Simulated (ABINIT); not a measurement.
AgBr (Fm-3m), treated twice.

The database entry behind the starting cell differs from later determinations by our own check (about 0.6 % short of the room-temperature cell), so it need not match the best structure at ambient conditions.

```xyz
2
Lattice="0.0000 2.8702 2.8702 2.8702 0.0000 2.8702 2.8702 2.8702 0.0000" Properties=species:S:1:pos:R:3 pbc="T T T"
Ag    0.0000    0.0000    0.0000
Br    2.8702    2.8702    2.8702
```

The cell and positions come from the Crystallography Open Database and are kept as given unless a step says otherwise.

The first (ABINIT, G0W0 on LDA, norm-conserving files, 4×4×4 mesh, 70 bands, screening to 130.6 eV, Godby-Needs plasmon pole) moved the gap on the mesh from 0.37 eV to 1.65 eV.

**Question.** What gap does the second give (ABINIT, evGW0 on LDA, norm-conserving files, 4×4×4 mesh, 70 bands, screening to 130.6 eV, Godby-Needs plasmon pole, carried to self-consistency)?

1.84 eV, that is +0.20 eV from the first. Updating the levels in G widens the gap a little.

The 4×4×4 mesh is coarse for this cell, which bears on the long-range parts of exchange and screening.

A d shell, filled or nearly so, lies near the gap. One-shot GW converges very slowly in bands there, not always from below, and on a semilocal start the gap tends to come out low; starts rich in exact exchange can overshoot instead.

Wall times in the study that this comes from, which may hold more runs than are used here (ABINIT, LDA, AgBr, 2 atoms, cutoff 39 Ha), all on 8 MPI ranks of Arm Neoverse V1, shared host:

| run | k-mesh | bands | screening cutoff | frequencies | runs | wall time |
| --- | --- | --- | --- | --- | --- | --- |
| SCF | 6×6×6 | – | – | – | 1 | 8.7 s |
| states at fixed density | 4×4×4 | 76 | – | – | 1 | 12 s |
| screening | 4×4×4 | 70 | 4.8 Ha | plasmon pole | 1 | 13 s |
| G0W0 self-energy | 4×4×4 | 70 | 4.8 Ha | plasmon pole | 1 | 4.8 s |
| evGW0 self-energy, one cycle | 4×4×4 | 70 | 4.8 Ha | plasmon pole | 3 | 48 to 50 s each |

Each time is that of one step. Some steps read the files of earlier runs, which need not all be listed here.

[Paths, hosts, dates, memory and timing lines, banners, echoed tables and standing remarks are left out of the program output.]

[Logs are printed without paths, hosts, clocks, repeated set-up lines and the standing remarks that a program may print on its own settings, such as how far it seeks lower states.]

[Runs of the session that timed out or met a known fault of the program may be left out.]

[Hosts, paths, dates, database ids (printed as entryN), source tags and the programs' standing remarks are cut or masked in the printed files.]

[G0W0 gaps are taken among the corrected bands and points alone; a level outside them can change the order at an edge.]

[Where the unnamed code stands beside ABINIT at settings called matched, ABINIT's density can come from a denser mesh and the files from another edition; pairs whose starting gaps differed by over 0.03 eV were left out, so agreement reads better than it is.]
